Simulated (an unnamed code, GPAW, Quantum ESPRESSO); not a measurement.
# The valence band of ZrB2 as photoemission sees it, part 4 of 9

Wanted: projected DOS of ZrB2, weighted into photoemission and X-ray emission spectra, at several levels of theory.

What experiments report for this system:
- Band energy, hole-like band below the Fermi level, seen at M in the kz~0 plane; assigned by the authors to kz-broadened projection of the bulk band along H-L-H (at L): 2.5 eV (ARPES; Fe-flux-grown single crystal cleaved in situ along (001); 20 K; Seen at M in the kz~0 plane but assigned to kz-broadened projection of the H-L-H bulk band; compare with calculation at L, not M.). “Experimental observation of bulk nodal lines and electronic surface states in ZrB2”, 2018, arxiv:1805.00827.

unnamed code, Quantum ESPRESSO 7.5 and GPAW 26.7.0; DFT, PBE, plane-wave PAW, default files, scalar-relativistic (the session's first sound run).

So far. Step 2 (Self-consistent run, DOS and bands): The DOS rests on a finite mesh, so a small value at the Fermi level is uncertain. At the Fermi level the DOS is 0.27 states/eV a cell, and on the broadened curves Zr 4d holds 73 % of the total there. Step 5 (The same cell in Quantum ESPRESSO): The run ends at a pressure of 0.57 GPa.

### Step 6. Quantum ESPRESSO: denser mesh

Level of this step: DFT, PBE, plane waves, ultrasoft GBRV pseudopotentials, scalar-relativistic (Quantum ESPRESSO).

The levels for the density of states are solved on the fixed potential, without another SCF cycle.

nscf.in

```
&control
  calculation = 'nscf'
  prefix = 'pes'
  outdir = './tmp'
  pseudo_dir = './pp'
  verbosity = 'high'
/
&system
  ibrav = 0
  nat = 3
  ntyp = 2
  ecutwfc = 40.0
  ecutrho = 200.0
  occupations = 'smearing'
  nbnd = 19
  smearing = 'fd'
  degauss = 0.00367
/
&electrons
  conv_thr = 1.8e-08
  mixing_beta = 0.5
  electron_maxstep = 120
  diago_full_acc = .true.
/
ATOMIC_SPECIES
Zr 91.2240 zr_pbe_v1.uspp.F.UPF
B 10.8100 b_pbe_v1.4.uspp.F.UPF
CELL_PARAMETERS angstrom
 3.170000000 0.000000000 0.000000000
 -1.585000000 2.745300530 0.000000000
 0.000000000 0.000000000 3.533000000
ATOMIC_POSITIONS crystal
Zr 0.000000000 0.000000000 0.000000000
B 0.666666667 0.333333333 0.500000000
B 0.333333333 0.666666667 0.500000000
K_POINTS automatic
18 18 16 0 0 0
```

Command:

```console
> OMP_NUM_THREADS=1 mpirun -n 4 pw.x -nk 4 -in nscf.in > nscf.out
```

What it wrote:

```text
[banner, memory and clock lines left out]
Program PWSCF v.7.5 starts

          URL

     Atomic positions and unit cell read from directory:
     ./tmp/pes.save/

     Message from routine setup:
     using ibrav=0 with symmetry is DISCOURAGED, use correct ibrav instead

     G-vector sticks info

     bravais-lattice index     =            0
     lattice parameter (alat)  =       5.9904  a.u.
     unit-cell volume          =     207.4863 (a.u.)^3
     number of atoms/cell      =            3
     number of atomic types    =            2
     number of electrons       =        18.00
     number of Kohn-Sham states=           19
     kinetic-energy cutoff     =      40.0000  Ry
     charge density cutoff     =     200.0000  Ry
     Exchange-correlation=  SLA  PW   PBX  PBC
                           (   1   4   3   4   0   0   0)

     celldm(1)=   5.990432  celldm(2)=   0.000000  celldm(3)=   0.000000
     celldm(4)=   0.000000  celldm(5)=   0.000000  celldm(6)=   0.000000

     crystal axes: (cart. coord. in units of alat)
               a(1) = (   1.000000   0.000000   0.000000 )
               a(2) = (  -0.500000   0.866025   0.000000 )
               a(3) = (   0.000000   0.000000   1.114511 )

     reciprocal axes: (cart. coord. in units 2 pi/alat)
               b(1) = (  1.000000  0.577350 -0.000000 )
               b(2) = (  0.000000  1.154701  0.000000 )
               b(3) = (  0.000000 -0.000000  0.897254 )

     PseudoPot. # 1 for Zr read from file:
     ./pp/zr_pbe_v1.uspp.F.UPF
     Pseudo is Ultrasoft + core correction, Zval = 12.0
     Generated by new atomic code, or converted to UPF format
     Using radial grid of  887 points,  6 beta functions with:
                l(1) =   0
                l(2) =   0
                l(3) =   1
                l(4) =   1
                l(5) =   2
                l(6) =   2
     Q(r) pseudized with  6 coefficients,  rinner =    1.200   1.200   1.200
                                                       1.200   1.200

     PseudoPot. # 2 for B  read from file:
     ./pp/b_pbe_v1.4.uspp.F.UPF
     Pseudo is Ultrasoft + core correction, Zval =  3.0
     Generated by new atomic code, or converted to UPF format
     Using radial grid of  781 points,  4 beta functions with:
                l(1) =   0
                l(2) =   0
                l(3) =   1
                l(4) =   1
     Q(r) pseudized with  8 coefficients,  rinner =    1.100   1.100   1.100

     atomic species   valence    mass     pseudopotential
     Zr               12.00    91.22400     Zr( 1.00)
     B                 3.00    10.81000     B ( 1.00)

     24 Sym. Ops., with inversion, found

                                    s                        frac. trans.

      isym =  1     identity

 cryst.   s( 1) = (     1          0          0      )
                  (     0          1          0      )
                  (     0          0          1      )

 cart.    s( 1) = (  1.0000000 -0.0000000  0.0000000 )
                  (  0.0000000  1.0000000  0.0000000 )
                  (  0.0000000  0.0000000  1.0000000 )

      isym =  2     180 deg rotation - cart. axis [0,0,1]

 cryst.   s( 2) = (    -1          0          0      )
                  (     0         -1          0      )
                  (     0          0          1      )

 cart.    s( 2) = ( -1.0000000  0.0000000  0.0000000 )
                  (  0.0000000 -1.0000000  0.0000000 )
                  (  0.0000000  0.0000000  1.0000000 )

      isym =  3     180 deg rotation - cart. axis [0,1,0]

 cryst.   s( 3) = (    -1          0          0      )
                  (     1          1          0      )
                  (     0          0         -1      )

 cart.    s( 3) = ( -1.0000000 -0.0000000  0.0000000 )
                  (  0.0000000  1.0000000  0.0000000 )
                  (  0.0000000  0.0000000 -1.0000000 )

      isym =  4     180 deg rotation - cart. axis [1,0,0]

 cryst.   s( 4) = (     1          0          0      )
                  (    -1         -1          0      )
                  (     0          0         -1      )

 cart.    s( 4) = (  1.0000000  0.0000000  0.0000000 )
                  (  0.0000000 -1.0000000  0.0000000 )
                  (  0.0000000  0.0000000 -1.0000000 )

      isym =  5      60 deg rotation - cryst. axis [0,0,1]

 cryst.   s( 5) = (     1          1          0      )
[...]
cart.    s( 5) = (  0.5000000 -0.8660254  0.0000000 )
[...]
isym =  6      60 deg rotation - cryst. axis [0,0,-1]

 cryst.   s( 6) = (     0         -1          0      )
[...]
cart.    s( 6) = (  0.5000000  0.8660254  0.0000000 )
[...]
isym =  7     120 deg rotation - cryst. axis [0,0,1]

 cryst.   s( 7) = (     0          1          0      )
[...]
cart.    s( 7) = ( -0.5000000 -0.8660254  0.0000000 )
[...]
isym =  8     120 deg rotation - cryst. axis [0,0,-1]

 cryst.   s( 8) = (    -1         -1          0      )
[...]
cart.    s( 8) = ( -0.5000000  0.8660254  0.0000000 )
[...]
isym =  9     180 deg rotation - cryst. axis [1,-1,0]

 cryst.   s( 9) = (     0         -1          0      )
[...]
cart.    s( 9) = (  0.5000000 -0.8660254  0.0000000 )
[...]
isym = 10     180 deg rotation - cryst. axis [2,1,0]

 cryst.   s(10) = (     1          1          0      )
[...]
cart.    s(10) = (  0.5000000  0.8660254  0.0000000 )
[...]
isym = 11     180 deg rotation - cryst. axis [0,1,0]

 cryst.   s(11) = (    -1         -1          0      )
[...]
cart.    s(11) = ( -0.5000000 -0.8660254  0.0000000 )
[...]
isym = 12     180 deg rotation - cryst. axis [1,1,0]

 cryst.   s(12) = (     0          1          0      )
[...]
cart.    s(12) = ( -0.5000000  0.8660254  0.0000000 )
[...]
isym = 13     inversion

 cryst.   s(13) = (    -1          0          0      )
[...]
cart.    s(13) = ( -1.0000000  0.0000000  0.0000000 )
[...]
isym = 14     inv. 180 deg rotation - cart. axis [0,0,1]

 cryst.   s(14) = (     1          0          0      )
[...]
cart.    s(14) = (  1.0000000 -0.0000000  0.0000000 )
[...]
isym = 15     inv. 180 deg rotation - cart. axis [0,1,0]

 cryst.   s(15) = (     1          0          0      )
[...]
cart.    s(15) = (  1.0000000  0.0000000  0.0000000 )
[...]
Starting wfcs are   21 randomized atomic wfcs

     Band Structure Calculation
     Davidson diagonalization with overlap

     Computing kpt #:     1  of    84 on this pool

     Computing kpt #:     2  of    84 on this pool

     Computing kpt #:     3  of    84 on this pool

     Computing kpt #:     4  of    84 on this pool

     Computing kpt #:     5  of    84 on this pool

     Computing kpt #:     6  of    84 on this pool

     Computing kpt #:     7  of    84 on this pool

     Computing kpt #:     8  of    84 on this pool

     Computing kpt #:     9  of    84 on this pool

     Computing kpt #:    10  of    84 on this pool

     Computing kpt #:    11  of    84 on this pool

     Computing kpt #:    12  of    84 on this pool

     Computing kpt #:    13  of    84 on this pool

     Computing kpt #:    14  of    84 on this pool

     Computing kpt #:    15  of    84 on this pool

     Computing kpt #:    16  of    84 on this pool

[...]
Computing kpt #:    77  of    84 on this pool

     Computing kpt #:    78  of    84 on this pool

     Computing kpt #:    79  of    84 on this pool

     Computing kpt #:    80  of    84 on this pool

     Computing kpt #:    81  of    84 on this pool

     Computing kpt #:    82  of    84 on this pool

     Computing kpt #:    83  of    84 on this pool

     Computing kpt #:    84  of    84 on this pool

     ethr =  1.00E-10,  avg # of iterations = 28.0

     End of band structure calculation

          k = 0.0000 0.0000 0.0000 (   865 PWs)   bands (ev):

   -32.7493 -10.9364 -10.3847 -10.3847   3.1721  13.2620  13.2620  13.3146
    13.5442  19.2941  19.2941  20.0668  20.0668  20.7648  21.0397  21.0397
    23.7053  25.1704  31.3471

     occupation numbers
     1.0000   1.0000   1.0000   1.0000   1.0000   1.0000   1.0000   1.0000
     1.0000   0.0000   0.0000   0.0000   0.0000   0.0000   0.0000   0.0000
     0.0000   0.0000   0.0000

          k = 0.0000 0.0000 0.0561 (   865 PWs)   bands (ev):

   -32.7486 -10.9507 -10.3837 -10.3837   3.2303  12.7568  13.2988  13.2988
    14.0827  18.9466  18.9466  19.9442  19.9442  20.7702  21.4743  21.4743
    23.6811  25.3126  31.5403

     occupation numbers
     1.0000   1.0000   1.0000   1.0000   1.0000   1.0000   1.0000   1.0000
     1.0000   0.0000   0.0000   0.0000   0.0000   0.0000   0.0000   0.0000
     0.0000   0.0000   0.0000

          k = 0.0000 0.0000 0.1122 (   865 PWs)   bands (ev):

   -32.7465 -10.9914 -10.3809 -10.3809   3.4005  12.0792  13.4083  13.4083
    14.7106  18.3246  18.3246  19.6028  19.6028  20.7862  22.3546  22.3546
    23.6125  25.7273  32.0922

     occupation numbers
     1.0000   1.0000   1.0000   1.0000   1.0000   1.0000   1.0000   1.0000
     1.0000   0.0000   0.0000   0.0000   0.0000   0.0000   0.0000   0.0000
     0.0000   0.0000   0.0000

          k = 0.0000 0.0000 0.1682 (   877 PWs)   bands (ev):

   -32.7434 -11.0514 -10.3768 -10.3768   3.6692  11.3874  13.5883  13.5883
    15.3421  17.7182  17.7182  19.1049  19.1049  20.8112  23.3792  23.3792
    23.5109  26.3821  31.8611

     occupation numbers
     1.0000   1.0000   1.0000   1.0000   1.0000   1.0000   1.0000   1.0000
     1.0000   0.0000   0.0000   0.0000   0.0000   0.0000   0.0000   0.0000
     0.0000   0.0000   0.0000

          k = 0.0000 0.0000 0.2243 (   871 PWs)   bands (ev):

[...]
24.4580  27.2278  30.3176

     occupation numbers
[...]
0.0000   0.0000   0.0000

          k = 0.0000 0.0000 0.2804 (   884 PWs)   bands (ev):

[...]
25.5261  28.1578  28.9749

     occupation numbers
[...]
0.0000   0.0000   0.0000

          k = 0.0000 0.0000 0.3365 (   878 PWs)   bands (ev):

[...]
26.4925  27.6998  29.3303

     occupation numbers
[...]
0.0000   0.0000   0.0000

          k = 0.0000 0.0000 0.3925 (   884 PWs)   bands (ev):

[...]
27.2096  27.2096  30.2503

     occupation numbers
[...]
0.0000   0.0000   0.0000

          k = 0.0000 0.0000-0.4486 (   890 PWs)   bands (ev):

[...]
occupation numbers
[...]
k = 0.0000 0.0642 0.0000 (   869 PWs)   bands (ev):

[...]
occupation numbers
[...]
k = 0.0000 0.0642 0.0561 (   867 PWs)   bands (ev):

[...]
occupation numbers
[...]
k = 0.0000 0.0642 0.1122 (   869 PWs)   bands (ev):

[...]
occupation numbers
[...]
k = 0.0000 0.0642 0.1682 (   871 PWs)   bands (ev):

[...]
occupation numbers
[...]
k = 0.0000 0.0642 0.2243 (   879 PWs)   bands (ev):

[...]
occupation numbers
[...]
k = 0.0000 0.0642 0.2804 (   878 PWs)   bands (ev):

[...]
occupation numbers
[...]
k = 0.0000 0.0642 0.3365 (   871 PWs)   bands (ev):

[...]
occupation numbers
[...]
k = 0.0000 0.0642 0.3925 (   880 PWs)   bands (ev):

[...]
k = 0.0000 0.0642-0.4486 (   880 PWs)   bands (ev):

[...]
k = 0.0000 0.1283-0.4486 (   878 PWs)   bands (ev):

[...]
k = 0.0000 0.1925-0.4486 (   890 PWs)   bands (ev):

[...]
k = 0.0000 0.2566-0.4486 (   892 PWs)   bands (ev):

[...]
k = 0.0000 0.3208-0.4486 (   896 PWs)   bands (ev):

[...]
1.0000   1.000
[... cut ...]
[...]
k = 0.0556 0.2245-0.4486 (   890 PWs)   bands (ev):

[...]
k = 0.0556 0.2887-0.4486 (   898 PWs)   bands (ev):

[...]
k = 0.0556 0.3528-0.4486 (   892 PWs)   bands (ev):

[...]
k = 0.0556 0.4170-0.4486 (   886 PWs)   bands (ev):

[...]
k = 0.0556 0.4811 0.1682 (   890 PWs)   bands (ev):

[...]
k = 0.0556 0.4811 0.2243 (   889 PWs)   bands (ev):

[...]
occupation numbers
[...]
k = 0.0556 0.4811 0.2804 (   890 PWs)   bands (ev):

[...]
occupation numbers
[...]
k = 0.0556 0.4811 0.3365 (   888 PWs)   bands (ev):

[...]
occupation numbers
[...]
k = 0.0556 0.4811 0.3925 (   888 PWs)   bands (ev):

[...]
occupation numbers
[...]
k = 0.0556 0.4811-0.4486 (   886 PWs)   bands (ev):

[...]
27.7754  28.6491  29.5272

     occupation numbers
[...]
0.0000   0.0000   0.0000

          k = 0.0556 0.5453 0.0000 (   889 PWs)   bands (ev):

[...]
29.4964  30.0640  31.1863

     occupation numbers
[...]
0.0000   0.0000   0.0000

          k = 0.0556 0.5453 0.0561 (   885 PWs)   bands (ev):

   -32.6324 -11.3015 -10.7741 -10.6134   6.8025   7.5860  12.1330  12.2680
    13.6823  17.2400  19.1688  20.3082  21.0717  22.7953  23.8719  25.8356
    29.4202  29.9602  31.0676

     occupation numbers
     1.0000   1.0000   1.0000   1.0000   1.0000   1.0000   1.0000   1.0000
     1.0000   0.0000   0.0000   0.0000   0.0000   0.0000   0.0000   0.0000
     0.0000   0.0000   0.0000

          k = 0.0556 0.5453 0.1122 (   887 PWs)   bands (ev):

   -32.6305 -11.2947 -10.8066 -10.6093   6.8269   7.5288  12.1555  12.3752
    13.4969  17.3818  19.1404  20.4185  21.4450  22.8200  23.8535  26.0685
    29.1249  29.6845  30.6793

     occupation numbers
     1.0000   1.0000   1.0000   1.0000   1.0000   1.0000   1.0000   1.0000
     1.0000   0.0000   0.0000   0.0000   0.0000   0.0000   0.0000   0.0000
     0.0000   0.0000   0.0000

          k = 0.0556 0.5453 0.1682 (   888 PWs)   bands
```

Numbers from this step:

```
Fermi energy : 15.94 eV
```

(Part 4 of 9 ends here.)

[Logs are printed without paths, hosts, clocks, repeated set-up lines and the standing remarks that a program may print on its own settings, such as how far it seeks lower states.]

[Hosts, paths, dates, database ids (printed as entryN), source tags and the programs' standing remarks are cut or masked in the printed files.]

[Maps of the electrostatic potential energy from the unnamed code leave out the sawtooth potential of an applied field or a dipole correction, so their vacuum need not be flat; work functions include it.]

[Peak lists hold at most the 14 tallest peaks of each spectrum; further lines can be left out.]
